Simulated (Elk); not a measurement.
# How the k mesh moves the magnetism of NaVS2, part 2 of 2

Aim: see how far moments and order energies of NaVS2 move with the k mesh, and what each rung costs.

Elk 11.2.3 (patched build); PBE; all-electron APW+lo, Dirac cores, scalar-relativistic bands.

So far, largest spin moment in the muffin-tin sphere (μB): step 2 (rung 1 (mesh 2×2×2), start ferro +) 0.491; step 3 (k-mesh 4×4×4) 0.180.

### Step 4. Rung 3 (mesh 4×4×4), start ferro +

The input, elk.in:

```
tasks
  0

xctype
  20

rgkmax
  7.0

nempty
  14

swidth
  0.002

reducebf
  0.6

epsengy
  1e-05

maxscl
  100

lmaxi
  2

spinpol
  .true.

sppath
  './'

avec
  3.16151180650 1.82529969261 13.24068104661
  -3.16151180650 1.82529969261 13.24068104661
  0.00000000000 -3.65059938504 13.24068104661

atoms
  3
  'Na.in'
  1
  0.8300000000 0.8300000000 0.8300000000   0.000000 0.000000 0.000000
  'V.in'
  1
  0.0000000000 0.0000000000 0.0000000000   0.000000 0.000000 -0.150000
  'S.in'
  2
  0.6100000000 0.6100000000 0.6100000000   0.000000 0.000000 0.000000
  0.4000000000 0.4000000000 0.4000000000   0.000000 0.000000 0.000000

ngridk
  4 4 4
```

Run with:

```bash
$ OMP_NUM_THREADS=2 elk
```

Numbers of over 12 decimals in the logs are rounded to 6 here.

The log of the run:

```text
Warning(gndstate): core states of species 3 leak from the muffin-tin :   0.2254683819E-03

--- INFO.OUT ---
┌─────────────────────────┐
│ Elk code version 11.2.3 │
└─────────────────────────┘

All units are atomic (Hartree, Bohr, etc.)

┌─────────────────────────────────────────────────┐
│ Ground-state run starting from atomic densities │
└─────────────────────────────────────────────────┘

Lattice vectors :
   3.161511807       1.825299693       13.24068105
  -3.161511807       1.825299693       13.24068105
[...]
Moments :
 interstitial                :   0.3437853435E-01
 muffin-tins
  species : 1 (Na)
   atom 1                    :   0.9597667670E-03
  species : 2 (V)
   atom 1                    :   0.1803845326
  species : 3 (S)
   atom 1                    :  -0.9184368624E-03
   atom 2                    :  -0.2822024814E-02
 total in muffin-tins        :   0.1776038377
 total moment                :   0.2119823721

┌──────────────────────────────┐
│ Self-consistent loop stopped │
└──────────────────────────────┘

Warning : core states of species 3 leak from the muffin-tin :   0.2254683819E-03

Wrote STATE.OUT

[key lines of the parts left out:]
total energy                :     -1910.2740569993
```

Run time: 3.9 min. Hardware: 2 threads of Arm Neoverse V2, shared host; peak memory 0.2 GiB; 7.6 min of CPU time.

Numbers from this step:

```yaml
magnetization: 0.2120 μB
final_state: ferromagnetic
largest_moment: 0.1804 μB
```

The largest moment is that of rung 2, at 1.0 times its CPU time.

### Step 5. Rung 4 (mesh 6×6×6), start ferro +

elk.in, as its differences from that of step 4:

```diff
@@ -52,2 +52,2 @@
 ngridk
-  4 4 4
+  6 6 6
```

Run with:

```bash
$ OMP_NUM_THREADS=2 elk
```

The log of the run:

```text
Warning(gndstate): core states of species 3 leak from the muffin-tin :   0.2258654721E-03

--- INFO.OUT ---
┌─────────────────────────┐
│ Elk code version 11.2.3 │
└─────────────────────────┘

All units are atomic (Hartree, Bohr, etc.)

┌─────────────────────────────────────────────────┐
│ Ground-state run starting from atomic densities │
└─────────────────────────────────────────────────┘

Lattice vectors :
   3.161511807       1.825299693       13.24068105
  -3.161511807       1.825299693       13.24068105
[...]
error                       :   0.1116631486E-02

Moments :
 interstitial                :   0.2500133361
 muffin-tins
  species : 1 (Na)
   atom 1                    :   0.8970514607E-02
  species : 2 (V)
   atom 1                    :    1.271059450
  species : 3 (S)
   atom 1                    :  -0.5036099017E-03
   atom 2                    :   0.3195863974E-02
 total in muffin-tins        :    1.282722219
 total moment                :    1.532735555

┌──────────────────────────────┐
│ Self-consistent loop stopped │
└──────────────────────────────┘

Warning : core states of species 3 leak from the muffin-tin :   0.2258654721E-03

Wrote STATE.OUT

[key lines of the parts left out:]
total energy                :     -1910.2729776557
```

Elapsed: 6.5 min, on 2 threads; peak memory 0.25 GiB.

Numbers from this step:

| Property | Result |
| --- | --- |
| magnetization | 1.533 μB |
| final state | ferromagnetic |
| largest moment | 1.271 μB |

The largest moment moves by +1.09 μB from rung 3, at 1.7 times its CPU time.

### Step 6. Rung 5 (mesh 10×10×10), start ferro +

elk.in, as its differences from that of step 5:

```diff
@@ -52,2 +52,2 @@
 ngridk
-  6 6 6
+  10 10 10
```

Run with:

```bash
$ OMP_NUM_THREADS=2 elk
```

The log of the run:

```text
Warning(gndstate): core states of species 3 leak from the muffin-tin :   0.2256295776E-03

--- INFO.OUT ---
┌─────────────────────────┐
│ Elk code version 11.2.3 │
└─────────────────────────┘

All units are atomic (Hartree, Bohr, etc.)

┌─────────────────────────────────────────────────┐
│ Ground-state run starting from atomic densities │
└─────────────────────────────────────────────────┘

Lattice vectors :
   3.161511807       1.825299693       13.24068105
  -3.161511807       1.825299693       13.24068105
[...]
error                       :   0.1111830626E-02

Moments :
 interstitial                :   0.1744159743
 muffin-tins
  species : 1 (Na)
   atom 1                    :   0.6189936224E-02
  species : 2 (V)
   atom 1                    :   0.9262329131
  species : 3 (S)
   atom 1                    :   0.5800368476E-03
   atom 2                    :   0.6063215522E-02
 total in muffin-tins        :   0.9390661017
 total moment                :    1.113482076

┌──────────────────────────────┐
│ Self-consistent loop stopped │
└──────────────────────────────┘

Warning : core states of species 3 leak from the muffin-tin :   0.2256295776E-03

Wrote STATE.OUT

[key lines of the parts left out:]
total energy                :     -1910.2725418327
```

Wall time 40 min (2 threads); peak memory 0.36 GiB.

Numbers from this step:

```
magnetization  : 1.113 μB
final state    : ferromagnetic
largest moment : 0.9262 μB
```

The largest moment moves by -0.34 μB from rung 4, at 6.2 times its CPU time.

### Step 7. The rungs together

Ladder, by row:

| rung | mesh | state from the first start | moment, first (μB) | CPU time (s) |
| --- | --- | --- | --- | --- |
| 1 | 2x2x2 | ferromagnetic | 0.4914 | 65.33 |
| 2 | 4x4x4 | ferromagnetic | 0.1804 | 453.8 |
| 3 | 4x4x4 | ferromagnetic | 0.1804 | 454.8 |
| 4 | 6x6x6 | ferromagnetic | 1.271 | 764.9 |
| 5 | 10x10x10 | ferromagnetic | 0.9262 | 4725 |

### Step 8. What came out

```json
{
  "range of the moment in the table, first start": "0.180 to 1.27 μB",
  "range of CPU time": "65 s to 79 min"
}
```

What this shows: Only the last rung can serve as the reference, and the rung before it is still 0.34 μB away, so convergence is not shown. Rungs 2 and 3 have the same input, so their agreement tests nothing. Only the parallel start was run, so no other order was compared. With a GGA and lmaxo under 10 this build's totals carry angular errors that reach some ten meV an atom in oxides, so smaller differences are in doubt.

[Logs and program files are shortened in this print: banners, set-up blocks, solver, clock and traceback lines can be left out without a mark of their own.]

[Logs are printed without paths, hosts, clocks, repeated set-up lines and the standing remarks that a program may print on its own settings, such as how far it seeks lower states.]

[Hosts, paths, dates, database ids (printed as entryN), source tags and the programs' standing remarks are cut or masked in the printed files.]

[Where a cell is said to come from a database of computed structures, the database is the Materials Project.]
